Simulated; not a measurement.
# SiC (P6_3mc): Cu_i (void), q = +2

One charge state (+2) of a interstitial in SiC (P6_3mc), run in a cell of 108 host atoms with 1 Cu put in.

Calculated with an electronic-structure code; plane-wave PAW DFT, r2SCAN; relaxation and single points of a defect supercell at fixed charge in a uniform background.

### Step 1. The starting structure

The cell holds 109 atoms: 54 Si, 54 C and 1 Cu. Cell: a = 9.236 Å, b = 9.236 Å, c = 15.108 Å, α = 90.0°, β = 90.0°, γ = 120.0°. It derives from SiC (space group P6_3mc). Nearest the centre at fractional (0.111, 0.222, 0.437): Cu109 at 0.00 Å, Si5 at 2.01 Å, Si53 at 2.01 Å, Si17 at 2.01 Å, C8 at 2.01 Å, C56 at 2.01 Å, C20 at 2.01 Å, Si74 at 2.37 Å. The cell carries charge +2.

Known beforehand: the electronic dielectric constant, (7.09, 7.09, 7.35), and the static one, (10.43, 10.43, 10.95), computed on the host (DFPT, PBEsol, on the r2SCAN cell), and a cell off the functional's own equilibrium shifts the ionic part.

The cell's shortest repeat is 9.2 Å.

The total moment is held at 1 μB.

### Step 2. Geometry, r2SCAN

Random displacements of about 0.05 Å break the site symmetry at the start, so that the relaxation can reach a distorted minimum if there is one. Forces are taken at one point at (¼, ¼, ¼). The cell holds 2 electrons fewer than the neutral one, with a uniform background that keeps it neutral on the whole. The electron count is odd, so at least one spin is unpaired; this run locks the moment at 1 μB.

Input file qp2_M1.relax/input.yaml:

```yaml
crystal:
  lattice:
    - [9.23599493, 0.0, 0.0]
    - [-4.61799746, 7.99860624, 0.0]
    - [0.0, 0.0, 15.1078644]
  atoms:
    - { symbol: Si, position: [0.11111111, 0.22222222, 0.8329854] }
    - { symbol: Si, position: [0.22222222, 0.11111111, 0.3329854] }
    - { symbol: Si, position: [0.22222222, 0.11111111, 0.66650102] }
    - { symbol: Si, position: [0.11111111, 0.22222222, 0.16650102] }
    - { symbol: Si, position: [0.0, 0.0, 0.49972248] }
[... 2 atom lines left out ...]
    - { symbol: C, position: [0.0, 0.0, 0.37436694] }
    - { symbol: C, position: [0.11111111, 0.22222222, 0.70799668] }
    - { symbol: C, position: [0.22222222, 0.11111111, 0.20799668] }
    - { symbol: C, position: [0.22222222, 0.11111111, 0.54152848] }
[... 2 atom lines left out ...]
    - { symbol: Si, position: [0.22222222, 0.44444444, 0.3329854] }
    - { symbol: Si, position: [0.22222222, 0.44444444, 0.66650102] }
[... 1 atom line left out ...]
    - { symbol: Si, position: [0.0, 0.33333333, 0.49972248] }
[... 2 atom lines left out ...]
    - { symbol: C, position: [0.0, 0.33333333, 0.37436694] }
[... 1 atom line left out ...]
    - { symbol: C, position: [0.22222222, 0.44444444, 0.20799668] }
    - { symbol: C, position: [0.22222222, 0.44444444, 0.54152848] }
[... 2 atom lines left out ...]
    - { symbol: Si, position: [0.22222222, 0.77777778, 0.3329854] }
[... 2 atom lines left out ...]
    - { symbol: Si, position: [0.0, 0.66666667, 0.49972248] }
[... 2 atom lines left out ...]
    - { symbol: C, position: [0.0, 0.66666667, 0.37436694] }
[... 2 atom lines left out ...]
    - { symbol: C, position: [0.22222222, 0.77777778, 0.54152848] }
[... 2 atom lines left out ...]
    - { symbol: Si, position: [0.55555556, 0.11111111, 0.3329854] }
[... 2 atom lines left out ...]
    - { symbol: Si, position: [0.33333333, 0.0, 0.49972248] }
[... 2 atom lines left out ...]
    - { symbol: C, position: [0.33333333, 0.0, 0.37436694] }
[... 2 atom lines left out ...]
    - { symbol: C, position: [0.55555556, 0.11111111, 0.54152848] }
[... 2 atom lines left out ...]
    - { symbol: Si, position: [0.55555556, 0.44444444, 0.3329854] }
[... 2 atom lines left out ...]
    - { symbol: Si, position: [0.33333333, 0.33333333, 0.49972248] }
[... 2 atom lines left out ...]
    - { symbol: C, position: [0.33333333, 0.33333333, 0.37436694] }
[... 2 atom lines left out ...]
    - { symbol: C, position: [0.55555556, 0.44444444, 0.54152848] }
[... 2 atom lines left out ...]
    - { symbol: Si, position: [0.55555556, 0.77777778, 0.3329854] }
[... 2 atom lines left out ...]
    - { symbol: Si, position: [0.33333333, 0.66666667, 0.49972248] }
[... 2 atom lines left out ...]
    - { symbol: C, position: [0.33333333, 0.66666667, 0.37436694] }
[... 2 atom lines left out ...]
    - { symbol: C, position: [0.55555556, 0.77777778, 0.54152848] }
[... 2 atom lines left out ...]
    - { symbol: Si, position: [0.88888889, 0.11111111, 0.3329854] }
    - { symbol: Si, position: [0.88888889, 0.11111111, 0.66650102] }
[... 1 atom line left out ...]
    - { symbol: Si, position: [0.66666667, 0.0, 0.49972248] }
[... 2 atom lines left out ...]
    - { symbol: C, position: [0.66666667, 0.0, 0.37436694] }
[... 1 atom line left out ...]
    - { symbol: C, position: [0.88888889, 0.11111111, 0.20799668] }
    - { symbol: C, position: [0.88888889, 0.11111111, 0.54152848] }
[... 2 atom lines left out ...]
    - { symbol: Si, position: [0.88888889, 0.44444444, 0.3329854] }
[... 2 atom lines left out ...]
    - { symbol: Si, position: [0.66666667, 0.33333333, 0.49972248] }
[... 2 atom lines left out ...]
    - { symbol: C, position: [0.66666667, 0.33333333, 0.37436694] }
[... 2 atom lines left out ...]
    - { symbol: C, position: [0.88888889, 0.44444444, 0.54152848] }
[... 2 atom lines left out ...]
    - { symbol: Si, position: [0.88888889, 0.77777778, 0.3329854] }
[... 2 atom lines left out ...]
    - { symbol: Si, position: [0.66666667, 0.66666667, 0.49972248] }
[... 2 atom lines left out ...]
    - { symbol: C, position: [0.66666667, 0.66666667, 0.37436694] }
[... 2 atom lines left out ...]
    - { symbol: C, position: [0.88888889, 0.77777778, 0.54152848] }
[... 1 atom line left out ...]
    - { symbol: Cu, position: [0.111111, 0.222222, 0.437048] }
  host:
    repeats: [3, 3, 1]
    atoms:
      - { symbol: Si, position: [0.33333333, 0.66666667, 0.8329854] }
      - { symbol: Si, position: [0.66666667, 0.33333333, 0.3329854] }
      # ... 10 more atoms of the perfect host
total_charge: 2
basis:
  ecutwfc: 500
  xc_grid: 2
hamiltonian:
  xc: r2scan
  pseudopotentials: { kind: paw, paw: { folder: soft_1 } }
kpoints:
  mp_grid: { grid: [1, 1, 1], shift: [0.25, 0.25, 0.25] }
magnetization:
  spin_polarized: true
  initial_magnetization: 1
  spin_locking: { lock_magnetization: hard }
scf:
  occupations: { method: fixed }
  max_iter: 60
output:
  forces: true
  charged_corrections:
    epsilon: [7.09, 7.09, 7.35]
    static_epsilon: [10.43, 10.43, 10.95]
    defect_position: [0.111111, 0.222222, 0.437048]
relax:
  f_tol: 0.02
  max_steps: 80
  random_displacement: { amplitude: 0.05, seed: 647 }
checkpoint:
  write: "../qp2_M1.relax.run"
  compress: false
  write_wavefunctions: true
  write_every: 100000
```

Launch:

```console
$ dft run input.yaml --threads 4 --pin off --max-ram 15073MiB --backend cpu --events-out ev --progress --plain --runs-dir out
```

Numbers of over 12 decimals in the logs are rounded to 6 here.

Output:

```text
[... repeated set-up lines and file paths are left out, and long positions are rounded to six places ...]
Warning: This run holds its total moment fixed (magnetization.spin_locking.lock_magnetization: hard) and mixes its density by anderson or broyden (scf.mixing.algorithm, typed or taken by auto). [...]
Engine: dft, aarch64-unknown-linux-gnu
Pseudopotentials: kind: paw
Pseudopotential: Si, paw, valence charge 4, recommended cutoff 500 eV (meta_gga), soft_1/Si.paw
Pseudopotential: C, paw, valence charge 4, recommended cutoff 500 eV (meta_gga), soft_1/C.paw
Pseudopotential: Cu, paw, valence charge 19, recommended cutoff 500 eV (meta_gga), soft_1/Cu.paw
Functional definition: r2SCAN
  parameter k0 = 0.174
  parameter k1 = 0.065
  parameter a1 = 4.9479
  exchange = r2scan_x(k0 = k0, k1 = k1, a1 = a1)
  correlation = r2scan_c
Crystal: 109 atoms, lattice volume = 1116.095 Å³
Basis set: ecut = 500 eV, 28399 PW (Γ), exchange–correlation on 144×144×240 points (8 copies of the dense FFT grid, shifted against one another)
Bands: 334, of which v1, the nominal top of the filled ones, is band 225 counted from 1 (224 counted from 0)
Symmetry: 1 space group operations
k-points: 1
Non-local potential: Si, projectors of the file, l = 0: 2, l = 1: 2, l = 2: 1
Non-local potential: C, projectors of the file, l = 0: 2, l = 1: 2, l = 2: 1
Non-local potential: Cu, projectors of the file, l = 0: 3, l = 1: 2, l = 2: 3, l = 3: 1
PAW form: soft (Blöchl's): semilocal exchange-correlation on the pseudo side does not see the compensation charge
PAW frozen core: Si, regenerated for the run's functional (the file was generated under x = pbe(κ = 0.804, μ = 0.219515), c = pbe(β = 0.066725))
PAW frozen core: C, regenerated for the run's functional (the file was generated under x = pbe(κ = 0.804, μ = 0.219515), c = pbe(β = 0.066725))
PAW frozen core: Cu, regenerated for the run's functional (the file was generated under x = pbe(κ = 0.804, μ = 0.219515), c = pbe(β = 0.066725))
PAW one-centre angular grid: Si, 302 points (default); XC on 160 Gauss nodes
PAW one-centre angular grid: C, 302 points (default); XC on 219 of its mesh's 2255 points in the sphere
PAW one-centre angular grid: Cu, 590 points (default); XC on 160 Gauss nodes
Initial density: superposition of atomic densities (chi_scale 0.1, normalization cell)
Starting moments: Σ|m| = 1 μB on 109 of 109 sites
Initial wavefunctions: pseudopotential atomic-orbital guess
Functional: x = r2scan, c = r2scan; τ floored in thin density (d = 2e-4 eV/Å³)
SCF iter   1: F=—  HF=-54853.354170 eV  |F-HF|=—  |Δ(HF+E_count)|=         —  Δρ=7.85e-2 (↑7.34e-2 ↓7.85e-2)  dr2=3.10e2  dr2_τ=7.58e0  dr2_m=1.08e0  M=1.000 μB ∫|m|=1.025 μB  β_m=1.20  ethr=3.10e-3  ⟨swp⟩=5.0  Hψ=2260  notcnv=0  defer=212
preconditioner: auto → Resta (q_TF=auto, 2.344 Å⁻¹)  ε∞=3.9  [insulator: Δε(μ)=0.108 eV  Ē_g=13.668 eV  n_scr=244 (ndim 8)  ℏωp=23.3 eV  f_vac=0.000  ε∞_Penn≈3.9]
spin=Collinear: Resta preconditioning applied to the charge; magnetization (m = ρ↑ − ρ↓) channel mixes plain (no charge-response kernel on spin).
SCF iter   2: F=—  HF=-54794.033287 eV  |F-HF|=—  |Δ(HF+E_count)|=    5.93e1  Δρ=4.80e-2 (↑4.26e-2 ↓4.80e-2)  dr2=9.89e1  dr2_τ=4.33e-1  dr2_m=1.50e0  M=1.000 μB ∫|m|=1.120 μB  β_m=1.20  ethr=3.10e-3  ⟨swp⟩=3.0  Hψ=1149  notcnv=0  defer=214  κ⁻¹=1.0e0(r=1)
SCF iter   3: F=—  HF=-54776.602452 eV  |F-HF|=—  |Δ(HF+E_count)|=    1.74e1  Δρ=3.53e-2 (↑2.13e-2 ↓3.53e-2)  dr2=2.66e1  dr2_τ=8.54e-2  dr2_m=2.23e0  M=1.000 μB ∫|m|=1.339 μB  β_m=1.20  ethr=3.10e-3  ⟨swp⟩=4.0  Hψ=1153  notcnv=0  defer=214  κ⁻¹=5.3e-1(r=2)
SCF iter   4: F=—  HF=-54776.669927 eV  |F-HF|=—  |Δ(HF+E_count)|=   6.75e-2  Δρ=1.42e-2 (↑1.24e-2 ↓1.42e-2)  dr2=4.67e0  dr2_τ=2.46e-2  dr2_m=1.51e-1  M=1.000 μB ∫|m|=1.263 μB  β_m=1.20  ethr=3.10e-3  ⟨swp⟩=3.0  Hψ=917  notcnv=0  defer=213  κ⁻¹=2.4e-2(r=3)
SCF iter   5: F=—  HF=-54777.174556 eV  |F-HF|=—  |Δ(HF+E_count)|=   5.05e-1  Δρ=8.22e-3 (↑8.19e-3 ↓8.22e-3)  dr2=1.77e0  dr2_τ=8.90e-3  dr2_m=6.81e-3  M=1.000 μB ∫|m|=1.228 μB  β_m=1.20  ethr=1.04e-3  ⟨swp⟩=2.0  Hψ=1137  notcnv=0  defer=215  κ⁻¹=3.9e-3(r=4)
SCF iter   6: F=—  HF=-54777.439642 eV  |F-HF|=—  |Δ(HF+E_count)|=   2.65e-1  Δρ=1.69e-3 (↑1.69e-3 ↓1.55e-3)  dr2=1.08e-1  dr2_τ=6.28e-4  dr2_m=4.68e-3  M=1.000 μB ∫|m|=1.204 μB  β_m=1.20  ethr=3.94e-4  ⟨swp⟩=3.0  Hψ=915  notcnv=0  defer=215  κ⁻¹=8.3e-4(r=5)
SCF iter   7: F=—  HF=-54777.452836 eV  |F-HF|=—  |Δ(HF+E_count)|=   1.32e-2  Δρ=8.57e-4 (↑8.11e-4 ↓8.57e-4)  dr2=2.64e-2  dr2_τ=1.45e-4  dr2_m=9.80e-4  M=1.000 μB ∫|m|=1.189 μB  β_m=1.20  ethr=2.41e-5  ⟨swp⟩=3.0  Hψ=915  notcnv=0  defer=215  κ⁻¹=2.4e-4(r=6)
SCF iter   8: F=—  HF=-54777.457958 eV  |F-HF|=—  |Δ(HF+E_count)|=   5.12e-3  Δρ=5.27e-4 (↑4.90e-4 ↓5.27e-4)  dr2=8.04e-3  dr2_τ=4.59e-5  dr2_m=7.14e-5  M=1.000 μB ∫|m|=1.185 μB  β_m=1.20  ethr=5.87e-6  ⟨swp⟩=3.5  Hψ=916  notcnv=0  defer=215  κ⁻¹=1.5e-5(r=7)
SCF iter   9: F=—  HF=-54777.459028 eV  |F-HF|=—  |Δ(HF+E_count)|=   1.07e-3  Δρ=3.07e-4 (↑3.07e-4 ↓2.99e-4)  dr2=2.36e-3  dr2_τ=1.81e-5  dr2_m=2.94e-5  M=1.000 μB ∫|m|=1.180 μB  β_m=1.20  ethr=1.79e-6  ⟨swp⟩=3.0  Hψ=1116  notcnv=0  defer=215  κ⁻¹=7.2e-6(r=8)
SCF iter  10: F=—  HF=-54777.460052 eV  |F-HF|=—  |Δ(HF+E_count)|=   1.02e-3  Δρ=1.68e-4 (↑1.39e-4 ↓1.68e-4)  dr2=6.30e-4  dr2_τ=3.19e-6  dr2_m=1.56e-5  M=1.000 μB ∫|m|=1.181 μB  β_m=1.20  ethr=5.26e-7  ⟨swp⟩=2.0  Hψ=788  notcnv=0  defer=215  κ⁻¹=2.4e-6(r=8)
SCF iter  11: F=—  HF=-54777.460187 eV  |F-HF|=—  |Δ(HF+E_count)|=   1.35e-4  Δρ=9.93e-5 (↑6.20e-5 ↓9.93e-5)  dr2=1.55e-4  dr2_τ=8.79e-7  dr2_m=1.04e-5  M=1.000 μB ∫|m|=1.182 μB  β_m=1.20  ethr=1.40e-7  ⟨swp⟩=2.0  Hψ=835  notcnv=0  defer=215  κ⁻¹=2.0e-6(r=8)
SCF iter  12: F=—  HF=-54777.460213 eV  |F-HF|=—  |Δ(HF+E_count)|=   2.55e-5  Δρ=2.49e-5 (↑2.14e-5 ↓2.49e-5)  dr2=1.73e-5  dr2_τ=8.40e-8  dr2_m=5.86e-7  M=1.000 μB ∫|m|=1.181 μB  β_m=1.20  ethr=3.46e-8  ⟨swp⟩=2.0  Hψ=891  notcnv=0  defer=215  κ⁻¹=4.7e-6(r=8)
SCF iter  13: F=—  HF=-54777.460212 eV  |F-HF|=—  |Δ(HF+E_count)|=   4.93e-7  Δρ=1.04e-5 (↑1.01e-5 ↓1.04e-5)  dr2=3.18e-6  dr2_τ=2.26e-8  dr2_m=5.52e-8  M=1.000 μB ∫|m|=1.181 μB  β_m=1.20  ethr=2.23e-9  ⟨swp⟩=4.0  Hψ=1830  notcnv=0  κ⁻¹=1.3e-6(r=8)
SCF iter  14: F=-54777.460215 eV  HF=-54777.460214 eV  |F-HF|=1.19e-6  |Δ(HF+E_count)|=   1.59e-6  Δρ=9.14e-6 (↑8.59e-6 ↓9.14e-6)  dr2=1.53e-6  dr2_τ=5.65e-9  dr2_m=1.59e-8  M=1.000 μB ∫|m|=1.181 μB  ethr=7.08e-10  ⟨swp⟩=3.0  Hψ=1574  notcnv=0
SCF 1 converged in 14 iterations: F = -54777.460215 eV  dr2 = 1.53e-6
[...]
SCF iter   4: F=—  HF=-54782.653228 eV  |F-HF|=—  |Δ(HF+E_count)|=   1.78e-4  Δρ=8.65e-5 (↑8.57e-5 ↓8.65e-5)  dr2=1.68e-4  dr2_τ=9.51e-7  dr2_m=4.14e-7  M=1.000 μB ∫|m|=1.191 μB  β_m=1.20  ethr=5.50e-7  ⟨swp⟩=2.0  Hψ=881  notcnv=0  defer=215  κ⁻¹=3.5e-3(r=3)
SCF iter   5: F=—  HF=-54782.653253 eV  |F-HF|=—  |Δ(HF+E_count)|=   2.53e-5  Δρ=4.69e-5 (↑4.29e-5 ↓4.69e-5)  dr2=4.38e-5  dr2_τ=2.94e-7  dr2_m=1.28e-6  M=1.000 μB ∫|m|=1.191 μB  β_m=1.20  ethr=3.74e-8  ⟨swp⟩=2.0  Hψ=899  notcnv=0  defer=209  κ⁻¹=2.0e-3(r=4)
SCF iter   6: F=—  HF=-54782.652824 eV  |F-HF|=—  |Δ(HF+E_count)|=   4.30e-4  Δρ=2.13e-5 (↑1.94e-5 ↓2.13e-5)  dr2=9.25e-6  dr2_τ=7.55e-8  dr2_m=1.96e-7  M=1.000 μB ∫|m|=1.191 μB  β_m=1.20  ethr=9.76e-9  ⟨swp⟩=2.0  Hψ=906  notcnv=0  defer=208  κ⁻¹=7.7e-4(r=5)
SCF iter   7: F=—  HF=-54782.652828 eV  |F-HF|=—  |Δ(HF+E_count)|=   4.63e-6  Δρ=5.68e-6 (↑5.58e-6 ↓5.68e-6)  dr2=9.86e-7  dr2_τ=7.16e-9  dr2_m=9.15e-9  M=1.000 μB ∫|m|=1.191 μB  β_m=1.20  ethr=2.06e-9  ⟨swp⟩=2.0  Hψ=907  notcnv=0  defer=208  κ⁻¹=9.6e-5(r=6)
SCF iter   8: F=—  HF=-54782.652829 eV  |F-HF|=—  |Δ(HF+E_count)|=   6.35e-7  Δρ=3.22e-6 (↑3.21e-6 ↓3.22e-6)  dr2=3.09e-7  dr2_τ=1.95e-9  dr2_m=1.72e-9  M=1.000 μB ∫|m|=1.191 μB  β_m=1.20  ethr=2.20e-10  ⟨swp⟩=3.0  Hψ=906  notcnv=0  defer=208  κ⁻¹=1.2e-5(r=7)
SCF iter   9: F=—  HF=-54782.652829 eV  |F-HF|=—  |Δ(HF+E_count)|=   2.70e-7  Δρ=1.75e-6 (↑1.59e-6 ↓1.75e-6)  dr2=6.35e-8  dr2_τ=4.67e-10  dr2_m=1.90e-9  M=1.000 μB ∫|m|=1.191 μB  β_m=1.20  ethr=2.23e-11  ⟨swp⟩=4.0  Hψ=1827  notcnv=0  κ⁻¹=2.5e-6(r=8)
SCF iter  10: F=-54782.652829 eV  HF=-54782.652829 eV  |F-HF|=2.18e-8  |Δ(HF+E_count)|=   4.69e-8  Δρ=9.59e-7 (↑9.23e-7 ↓9.59e-7)  dr2=2.08e-8  dr2_τ=1.57e-10  dr2_m=1.67e-10  M=1.000 μB ∫|m|=1.191 μB  ethr=1.41e-11  ⟨swp⟩=3.0  Hψ=1478  notcnv=0
SCF 8 converged in 10 iterations: F = -54782.652829 eV  dr2 = 2.08e-8
relax step   8: F+E_penalty+E_count = -54782.65282940 eV  Δ(F+E_penalty+E_count) = -3.480e-4 eV  max|allowed force component| = 4.095e-3 eV/Å  Δτ_max = 0.0037 Å  (10 SCF iters, accepted)
NSCF: frozen V_eff on 1 k-points
the band table was solved once a step of the walk had ended and its energy, with any forces and stress, was formed, with the checks that follow a solve (3523 applications of the Hamiltonian). They found nothing against the state; [...]
iter 1 solved again at ethr=4.63e-12 eV; its pass at ethr=3.10e-3 eV (dr2=2.08e-8 eV) is discarded
SCF iter   1: F=—  HF=-54782.652829 eV  |F-HF|=—  |Δ(HF+E_count)|=         —  Δρ=9.60e-7 (↑9.23e-7 ↓9.60e-7)  dr2=2.08e-8  dr2_τ=1.57e-10  dr2_m=1.67e-10  M=1.000 μB ∫|m|=1.191 μB  β_m=1.20  ethr=4.63e-12  ⟨swp⟩=1.0  Hψ=1860  notcnv=0
SCF iter   2: F=-54782.652829 eV  HF=-54782.652829 eV  |F-HF|=1.43e-8  |Δ(HF+E_count)|=   1.07e-8  Δρ=7.00e-7 (↑7.00e-7 ↓6.96e-7)  dr2=1.09e-8  dr2_τ=8.04e-11  dr2_m=1.28e-11  M=1.000 μB ∫|m|=1.191 μB  ethr=4.62e-12  ⟨swp⟩=2.0  Hψ=1125  notcnv=0
SCF 9 converged in 2 iterations: F = -54782.652829 eV  dr2 = 1.09e-8
NSCF: frozen V_eff on 1 k-points
the band table was solved once a step of the walk had ended and its energy, with any forces and stress, was formed, with the checks that follow a solve (2146 applications of the Hamiltonian). They found nothing against the state; [...]
SCF converged after 2 iterations
Stability not checked: this state was not tested for a lower state beside it, because the mixer in use, unlike msr1, does not test its closes by its own steps (another_mixer; see scf.mixing.algorithm and scf.lower_state_search)
Magnetization: 1.0000 μB (225.0000 up, 224.0000 down)
Absolute magnetization: 1.1958 μB (∫|ρ↑−ρ↓|, with the PAW one-centre terms)
Spin contamination: 0.0006 ħ² per cell (⟨S²⟩ above its minimum at these occupations)
Per-site moments (μB) at R_I (Å): [(0.000451582, 0.775508), (-4.768722439338682e-5, 0.759707), (0.00037088, 0.775639), [... 106 left out ...]
Free energy (F): -54782.652829 eV
Harris-Foulkes:  -54782.652829 eV  (|F-HF|=1.43e-8)
Internal energy: -54782.652829 eV  (E = F + TS)
E sigma→0 (E₀):  -54782.652829 eV
Fermi energy:    9.343500 (↑ 9.343500, ↓ 9.263865) eV
--- Per-component energies (eV) ---
  E_band       = 897.108596
  E_kinetic    = 7451.222691
  E_local      = -13379.641457  (includes V_loc(G=0)·N_el)
  E_nonlocal   = 3280.542267
  E_hartree    = 5485.980200
  E_xc         = -5524.709288
  E_vxc        = -6431.818973  (∫ρ·V_xc dr)
  E_paw        = -35308.564482  (= ΣΔE_a)
  E_vpaw       = -1296.145805  (= ΣTr[D̂ρ^β])
  E_aug_tail   = 0.001209  (compensation charges beyond the density's cutoff)
  E_vtau       = 300.987336  (kinetic-family band-sum trace: ∫τ·v_τ [+ j·A + Jᵃ·Aᵃ] dr)
  E_ewald      = -16781.717684
  E_core_change = -5.766284  (= ΣΔE_core)
  E_smearing   = -0.000000  (= −TS)
  E_closure    = 0.000000  (closes the sum)
  E_deformation_potential = 36.634106  (in the stress; not in F)
  Σ components = -54782.652829   (vs F -54782.652829, Δ=0.00e0)
--- Forces (eV/Å), atoms counted from 1 ---
  atom   1  Si    -0.00066742     0.00025379    -0.00020241
  atom   2  Si     0.00325175    -0.00201297    -0.00108287
  [... 2 atoms left out ...]
  atom   5  Si     0.00062031     0.00254486     0.00150161
  [... 2 atoms left out ...]
  atom   8  C     -0.00064646    -0.00186343    -0.00314606
  [... 5 atoms left out ...]
  atom  14  Si    -0.00070357     0.00220789    -0.00000217
  [... 2 atoms left out ...]
  atom  17  Si     0.00158059    -0.00126018    -0.00111606
  [... 2 atoms left out ...]
  atom  20  C     -0.00257377     0.00110687    -0.00004073
  [... 32 atoms left out ...]
  atom  53  Si    -0.00282543    -0.00274612    -0.00019266
  [... 2 atoms left out ...]
  atom  56  C     -0.00024550     0.00153054    -0.00110232
  [... 17 atoms left out ...]
  atom  74  Si    -0.00157839     0.00027135    -0.00047794
  [... 34 atoms left out ...]
  atom 109  Cu     0.00411469    -0.00027284     0.00275965
  max |Σ_I F_I| component: 3.50e-2 eV/Å
--- Charged-cell corrections in eV (Makov–Payne, q = +2.000 e, ε = [10.430, 10.430, 10.950]) ---
  F (periodic)     = -54782.652829  (uncorrected; the corrections below are reported, never added to it)
  E_corr1          = +0.666091  (monopole, q²α_M/2ε̄L, of the cell on which ε is isotropic)
  F Makov-Payne    = -54781.986739  (F + E_corr1; no measured alignment; for a localised charge, not one spread in a band: unchecked)
  no potential alignment in this run, which stands beside a crystal: run the host's input off dft write-host-input, and read the two finished runs by dft place-levels (neither reads a slab, a wire or a sheet, whose cell leaves a vacuum)
--- Band table (eV) ---
  k-point 0 ↑: bands = ["-107.3847", "-63.2936", "-63.2487", "-63.2080", [... 326 left out ...] "18.2777", "18.3275", "18.3701", "18.4085"]
  k-point 0 ↓: bands = ["-107.3160", "-63.2249", "-63.1706", "-63.1529", [... 326 left out ...] "18.2885", "18.3380", "18.3811", "18.4184"]
--- Relaxed structure (8 steps of the walk, 7 accepted, 0 SCFs on fresh bases) ---
  F+E_penalty+E_count = -54782.65282940 eV   max|allowed force component| = 4.095e-3 eV/Å
  atoms:
    - { symbol: Si, position: [0.112107, 0.221587, 0.833602] }
    - { symbol: Si, position: [0.226947, 0.105737, 0.328081] }
    [... 2 atoms left out ...]
    - { symbol: Si, position: [-0.005784, -0.008875, 0.504615] }
    [... 2 atoms left out ...]
    - { symbol: C, position: [-0.005890, -0.007787, 0.373300] }
    [... 5 atoms left out ...]
    - { symbol: Si, position: [0.227538, 0.458081, 0.328045] }
    [... 2 atoms left out ...]
    - { symbol: Si, position: [-0.005404, 0.339151, 0.504892] }
    [... 2 atoms left out ...]
    - { symbol: C, position: [-0.004953, 0.338376, 0.372772] }
    [... 32 atoms left out ...]
    - { symbol: Si, position: [0.341835, 0.339001, 0.504857] }
    [... 2 atoms left out ...]
    - { symbol: C, position: [0.340789, 0.338896, 0.373213] }
    [... 17 atoms left out ...]
    - { symbol: Si, position: [0.875264, 0.105736, 0.328047] }
    [... 34 atoms left out ...]
    - { symbol: Cu, position: [0.109906, 0.223368, 0.414835] }
```

Elapsed: 11 min, on 4 threads of Arm Neoverse V1, shared host; peak memory 5.4 GiB; 45 min of CPU time.

(Continued in part 2 of 2.)

[Logs are printed without paths, hosts, clocks, repeated set-up lines and the standing remarks that a program may print on its own settings, such as how far it seeks lower states.]

[Hosts, paths, dates, database ids (printed as entryN), source tags and the programs' standing remarks are cut or masked in the printed files.]

[A defect's name tells the site on which it was built; relaxed atoms can leave that site.]

[For some hosts the program warned that the k-mesh of the response run may be too coarse for force constants and the static dielectric constant; such warnings are not shown here.]
